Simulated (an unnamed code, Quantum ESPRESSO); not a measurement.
# Polarisability and absorbance of two-dimensional ZnBr2 (model structure), part 3 of 4

Wanted: the polarisability per area and the absorbance of a ZnBr2 (model structure) sheet. The cell was made here by substitution or stacking, whether or not such a phase is known. The cell is first relaxed with the unnamed code.

Quantum ESPRESSO 7.5; DFT, PBE, plane waves with norm-conserving potentials (PseudoDojo), scalar-relativistic, independent-particle optical response without local fields and without the non-local commutator.

So far. Step 3 (Ground state): There is a gap, 3.38 eV on this mesh (points off the mesh can give less), so no carriers' term is needed.

## (4) Ground state with the final occupations

Level of this step: DFT, PBE, plane waves with norm-conserving potentials (PseudoDojo), scalar-relativistic, ground state (Quantum ESPRESSO).

With the gap or the metal settled, the ground state is repeated with the fitting occupations, and the later steps take its density.

File scf.in:

```
&control
  calculation = 'scf'
  prefix = 'x'
  outdir = './tmp'
  pseudo_dir = './'
  verbosity = 'high'
/
&system
  ibrav = 0
  nat = 3
  ntyp = 2
  ecutwfc = 90
  occupations = 'fixed'
/
&electrons
  conv_thr = 1e-09
  electron_maxstep = 100
/
ATOMIC_SPECIES
  Br 1.0 Br.upf
  Zn 1.0 Zn.upf
CELL_PARAMETERS angstrom
  3.912066314600 0.000000000000 0.000000000000
  0.000000000000 3.912066314600 0.000000000000
  0.000000000000 0.000000000000 18.667500000000
ATOMIC_POSITIONS crystal
  Br 0.500000000000 1.000000000000 0.579358906500
  Br 0.000000000000 0.500000000000 0.420641093500
  Zn 0.000000000000 1.000000000000 0.500000000000
K_POINTS automatic
  6 6 1 0 0 0
```

Run with:

```bash
mpirun -n 4 pw.x -nk 4 -in scf.in
```

The program printed:

```text
[banner, memory and clock lines left out]

     using ibrav=0 with symmetry is DISCOURAGED, use correct ibrav instead

     G-vector sticks info

     bravais-lattice index     =            0
     lattice parameter (alat)  =       7.3927  a.u.
     unit-cell volume          =    1927.9474 (a.u.)^3
     number of atoms/cell      =            3
     number of atomic types    =            2
     number of electrons       =        34.00
     number of Kohn-Sham states=           17
     kinetic-energy cutoff     =      90.0000  Ry
     charge density cutoff     =     360.0000  Ry
     scf convergence threshold =      1.0E-09
     mixing beta               =       0.7000
     number of iterations used =            8  plain     mixing
     Exchange-correlation= PBE
                           (   1   4   3   4   0   0   0)

     celldm(1)=   7.392734  celldm(2)=   0.000000  celldm(3)=   0.000000
     celldm(4)=   0.000000  celldm(5)=   0.000000  celldm(6)=   0.000000

     crystal axes: (cart. coord. in units of alat)
               a(1) = (   1.000000   0.000000   0.000000 )
               a(2) = (   0.000000   1.000000   0.000000 )
               a(3) = (   0.000000   0.000000   4.771775 )

     reciprocal axes: (cart. coord. in units 2 pi/alat)
               b(1) = (  1.000000  0.000000  0.000000 )
               b(2) = (  0.000000  1.000000  0.000000 )
               b(3) = (  0.000000  0.000000  0.209566 )

     ./Br.upf
     Pseudo is Norm-conserving + core correction, Zval =  7.0
     Generated using ONCVPSP code by D. R. Hamann
     Using radial grid of 1098 points,  6 beta functions with:
                l(1) =   0
                l(2) =   0
                l(3) =   1
                l(4) =   1
                l(5) =   2
                l(6) =   2

     ./Zn.upf
     Pseudo is Norm-conserving + core correction, Zval = 20.0
     Generated using ONCVPSP code by D. R. Hamann
     Using radial grid of 1326 points,  6 beta functions with:
                l(1) =   0
                l(2) =   0
                l(3) =   1
                l(4) =   1
                l(5) =   2
                l(6) =   2

     atomic species   valence    mass     pseudopotential
     Br                7.00     1.00000     Br( 1.00)
     Zn               20.00     1.00000     Zn( 1.00)

      8 Sym. Ops. (no inversion) found

                                    s                        frac. trans.

     [... symmetry matrices left out ...]
   Cartesian axes

     site n.     atom                  positions (alat units)
         1        Br     tau(   1) = (   0.5000000   1.0000000   2.7645703  )
         2        Br     tau(   2) = (   0.0000000   0.5000000   2.0072046  )
         3        Zn     tau(   3) = (   0.0000000   1.0000000   2.3858875  )

   Crystallographic axes

     site n.     atom                  positions (cryst. coord.)
         1        Br     tau(   1) = (  0.5000000  1.0000000  0.5793589  )
         2        Br     tau(   2) = (  0.0000000  0.5000000  0.4206411  )
         3        Zn     tau(   3) = (  0.0000000  1.0000000  0.5000000  )

     number of k points=    10
                       cart. coord. in units 2pi/alat
        k(    1) = (   0.0000000   0.0000000   0.0000000), wk =   0.0555556
        k(    2) = (   0.0000000   0.1666667   0.0000000), wk =   0.2222222
        k(    3) = (   0.0000000   0.3333333   0.0000000), wk =   0.2222222
        k(    4) = (   0.0000000  -0.5000000   0.0000000), wk =   0.1111111
        k(    5) = (   0.1666667   0.1666667   0.0000000), wk =   0.2222222
        k(    6) = (   0.1666667   0.3333333   0.0000000), wk =   0.4444444
        k(    7) = (   0.1666667  -0.5000000   0.0000000), wk =   0.2222222
        k(    8) = (   0.3333333   0.3333333   0.0000000), wk =   0.2222222
        k(    9) = (   0.3333333  -0.5000000   0.0000000), wk =   0.2222222
        k(   10) = (  -0.5000000  -0.5000000   0.0000000), wk =   0.0555556

                       cryst. coord.
        k(    1) = (   0.0000000   0.0000000   0.0000000), wk =   0.0555556
        k(    2) = (   0.0000000   0.1666667   0.0000000), wk =   0.2222222
        k(    3) = (   0.0000000   0.3333333   0.0000000), wk =   0.2222222
        k(    4) = (   0.0000000  -0.5000000   0.0000000), wk =   0.1111111
        k(    5) = (   0.1666667   0.1666667   0.0000000), wk =   0.2222222
        k(    6) = (   0.1666667   0.3333333   0.0000000), wk =   0.4444444
        k(    7) = (   0.1666667  -0.5000000   0.0000000), wk =   0.2222222
        k(    8) = (   0.3333333   0.3333333   0.0000000), wk =   0.2222222
        k(    9) = (   0.3333333  -0.5000000   0.0000000), wk =   0.2222222
        k(   10) = (  -0.5000000  -0.5000000   0.0000000), wk =   0.0555556

     Dense  grid:   222497 G-vectors     FFT dimensions: (  45,  45, 216)

     Initial potential from superposition of free atoms

     starting charge      33.9998, renormalised to      34.0000

     negative rho (up, down):  1.672E-05 0.000E+00
     Starting wfcs are   18 randomized atomic wfcs

     Self-consistent Calculation

     iteration #  1     ecut=    90.00 Ry     beta= 0.70
     Davidson diagonalization with overlap

------------------
     ethr =  1.00E-02,  avg # of iterations =  2.0

     Threshold (ethr) on eigenvalues was too large:
     Diagonalizing with lowered threshold

     Davidson diagonalization with overlap

------------------
     ethr =  3.67E-04,  avg # of iterations =  2.1

     negative rho (up, down):  4.761E-07 0.000E+00

     total energy              =    -481.16959618 Ry
     estimated scf accuracy    <       0.10484831 Ry

     iteration #  2     ecut=    90.00 Ry     beta= 0.70
     Davidson diagonalization with overlap

------------------
     ethr =  3.08E-04,  avg # of iterations =  3.0

     negative rho (up, down):  1.928E-07 0.000E+00

     total energy              =    -481.19846354 Ry
     estimated scf accuracy    <       0.08375155 Ry

     iteration #  3     ecut=    90.00 Ry     beta= 0.70
     Davidson diagonalization with overlap

------------------
     ethr =  2.46E-04,  avg # of iterations =  2.0

     negative rho (up, down):  2.627E-08 0.000E+00

     total energy              =    -481.21559735 Ry
     estimated scf accuracy    <       0.00095763 Ry

     iteration #  4     ecut=    90.00 Ry     beta= 0.70
     Davidson diagonalization with overlap

------------------
     ethr =  2.82E-06,  avg # of iterations =  3.9

     total energy              =    -481.21599161 Ry
     estimated scf accuracy    <       0.00017046 Ry

     iteration #  5     ecut=    90.00 Ry     beta= 0.70
     Davidson diagonalization with overlap

------------------
     ethr =  5.01E-07,  avg # of iterations =  2.0

     total energy              =    -481.21600927 Ry
     estimated scf accuracy    <       0.00001419 Ry

     iteration #  6     ecut=    90.00 Ry     beta= 0.70
     Davidson diagonalization with overlap

------------------
     ethr =  4.17E-08,  avg # of iterations =  3.0

     total energy              =    -481.21601287 Ry
     estimated scf accuracy    <       0.00000023 Ry

     iteration #  7     ecut=    90.00 Ry     beta= 0.70
     Davidson diagonalization with overlap

------------------
     ethr =  6.84E-10,  avg # of iterations =  3.4

     total energy              =    -481.21601290 Ry
     estimated scf accuracy    <       0.00000021 Ry

     iteration #  8     ecut=    90.00 Ry     beta= 0.70
     Davidson diagonalization with overlap

------------------
     ethr =  6.20E-10,  avg # of iterations =  2.7

     total energy              =    -481.21601295 Ry
     estimated scf accuracy    <          2.0E-09 Ry

     iteration #  9     ecut=    90.00 Ry     beta= 0.70
     Davidson diagonalization with overlap

------------------
     ethr =  6.02E-12,  avg # of iterations =  3.7

     total energy              =    -481.21601295 Ry
     estimated scf accuracy    <          2.1E-09 Ry

     iteration # 10     ecut=    90.00 Ry     beta= 0.70
     Davidson diagonalization with overlap

------------------
     ethr =  6.02E-12,  avg # of iterations =  2.0

     End of self-consistent calculation

          k = 0.0000 0.0000 0.0000 ( 27715 PWs)   bands (ev):

  -128.3427 -82.5138 -82.4982 -82.4982 -17.7564 -17.3910  -9.5899  -9.5899
    -9.4474  -9.4143  -9.2357  -7.0612  -5.2050  -5.2050  -4.7009  -4.0293
    -4.0293

     occupation numbers
     1.0000   1.0000   1.0000   1.0000   1.0000   1.0000   1.0000   1.0000
     1.0000   1.0000   1.0000   1.0000   1.0000   1.0000   1.0000   1.0000
     1.0000

          k = 0.0000 0.1667 0.0000 ( 27794 PWs)   bands (ev):

  -128.3427 -82.5138 -82.4983 -82.4982 -17.6925 -17.3715  -9.5852  -9.5805
    -9.4172  -9.3802  -9.2512  -7.1699  -5.7571  -5.1195  -4.7441  -4.3759
    -4.0123

     occupation numbers
     1.0000   1.0000   1.0000   1.0000   1.0000   1.0000   1.0000   1.0000
     1.0000   1.0000   1.0000   1.0000   1.0000   1.0000   1.0000   1.0000
     1.0000

          k = 0.0000 0.3333 0.0000 ( 27824 PWs)   bands (ev):

  -128.3427 -82.5138 -82.4983 -82.4982 -17.5461 -17.3456  -9.5757  -9.5409
    -9.3580  -9.2918  -9.2815  -7.7094  -6.2290  -5.0963  -4.9369  -4.6607
    -3.9838

     occupation numbers
     1.0000   1.0000   1.0000   1.0000   1.0000   1.0000   1.0000   1.0000
     1.0000   1.0000   1.0000   1.0000   1.0000   1.0000   1.0000   1.0000
     1.0000

     [... further k points left out ...]

     highest occupied level (ev):    -3.9739

!    total energy              =    -481.21601295 Ry
     estimated scf accuracy    <          6.7E-12 Ry

     The total energy is the sum of the following terms:
     one-electron contribution =   -1410.52282014 Ry
     hartree contribution      =     701.79704469 Ry
     xc contribution           =     -65.64604380 Ry
     ewald contribution        =     293.15580630 Ry

     convergence has been achieved in  10 iterations

     XML data file, charge density, pseudopotentials, collected wavefunctions

```

Hardware: 4 MPI ranks of Arm Neoverse V2, shared host.

## (5) Bands on the whole mesh, 14×14×1

The response needs many more empty bands than the density does.

This step: DFT, PBE, plane waves with norm-conserving potentials (PseudoDojo), scalar-relativistic, bands at fixed density (Quantum ESPRESSO 7.5).

nscf.in, as its differences from scf.in of step 4:

```diff
@@ -1,3 +1,3 @@
 &control
-  calculation = 'scf'
+  calculation = 'nscf'
   prefix = 'x'
@@ -5,3 +5,2 @@
   pseudo_dir = './'
-  verbosity = 'high'
 /
@@ -13,2 +12,5 @@
   occupations = 'fixed'
+  nbnd = 54
+  nosym = .true.
+  noinv = .true.
 /
@@ -17,2 +19,3 @@
   electron_maxstep = 100
+  diago_full_acc = .true.
 /
@@ -30,2 +33,2 @@
 K_POINTS automatic
-  6 6 1 0 0 0
+  14 14 1 0 0 0
```

Run with:

```bash
mpirun -n 4 pw.x -nk 4 -in nscf.in
```

The program printed:

```text
[banner, memory and clock lines left out]

     Atomic positions and unit cell read from directory:

     G-vector sticks info

     bravais-lattice index     =            0
     lattice parameter (alat)  =       7.3927  a.u.
     unit-cell volume          =    1927.9474 (a.u.)^3
     number of atoms/cell      =            3
     number of atomic types    =            2
     number of electrons       =        34.00
     number of Kohn-Sham states=           54
     kinetic-energy cutoff     =      90.0000  Ry
     charge density cutoff     =     360.0000  Ry
     Exchange-correlation= PBE
                           (   1   4   3   4   0   0   0)

     celldm(1)=   7.392734  celldm(2)=   0.000000  celldm(3)=   0.000000
     celldm(4)=   0.000000  celldm(5)=   0.000000  celldm(6)=   0.000000

     crystal axes: (cart. coord. in units of alat)
               a(1) = (   1.000000   0.000000   0.000000 )
               a(2) = (   0.000000   1.000000   0.000000 )
               a(3) = (   0.000000   0.000000   4.771775 )

     reciprocal axes: (cart. coord. in units 2 pi/alat)
               b(1) = (  1.000000  0.000000  0.000000 )
               b(2) = (  0.000000  1.000000  0.000000 )
               b(3) = (  0.000000  0.000000  0.209566 )

     ./Br.upf
     Pseudo is Norm-conserving + core correction, Zval =  7.0
     Generated using ONCVPSP code by D. R. Hamann
     Using radial grid of 1098 points,  6 beta functions with:
                l(1) =   0
                l(2) =   0
                l(3) =   1
                l(4) =   1
                l(5) =   2
                l(6) =   2

     ./Zn.upf
     Pseudo is Norm-conserving + core correction, Zval = 20.0
     Generated using ONCVPSP code by D. R. Hamann
     Using radial grid of 1326 points,  6 beta functions with:
                l(1) =   0
                l(2) =   0
                l(3) =   1
                l(4) =   1
                l(5) =   2
                l(6) =   2

     atomic species   valence    mass     pseudopotential
     Br                7.00     1.00000     Br( 1.00)
     Zn               20.00     1.00000     Zn( 1.00)

     No symmetry found

   Cartesian axes

     site n.     atom                  positions (alat units)
         1        Br     tau(   1) = (   0.5000000   1.0000000   2.7645703  )
         2        Br     tau(   2) = (   0.0000000   0.5000000   2.0072046  )
         3        Zn     tau(   3) = (   0.0000000   1.0000000   2.3858875  )

     number of k points=   196

     Number of k-points >= 100: set verbosity='high' to print them.

     Dense  grid:   222497 G-vectors     FFT dimensions: (  45,  45, 216)

     The potential is recalculated from file :

     Starting wfcs are   18 randomized atomic wfcs +   36 random wfcs

     Band Structure Calculation
     Davidson diagonalization with overlap

     ethr =  2.94E-12,  avg # of iterations = 60.0

     End of band structure calculation

     Number of k-points >= 100: set verbosity='high' to print the bands.

     highest occupied, lowest unoccupied level (ev):    -3.9739   -0.5951

     XML data file, pseudopotentials, collected wavefunctions

[... left out ...]
ulation
     Davidson diagonalization with overlap

     ethr =  2.94E-12,  avg # of iterations = 60.0

     End of band structure calculation

     Number of k-points >= 100: set verbosity='high' to print the bands.

     highest occupied, lowest unoccupied level (ev):    -3.9739   -0.5951

     XML data file, pseudopotentials, collected wavefunctions

```

[end of part 3 of 4]

[Machine, clock, banner and «Message from routine» lines are left out of the logs.]

[Logs are printed without paths, hosts, clocks, repeated set-up lines and the standing remarks that a program may print on its own settings, such as how far it seeks lower states.]

[Hosts, paths, dates, database ids (printed as entryN), source tags and the programs' standing remarks are cut or masked in the printed files.]
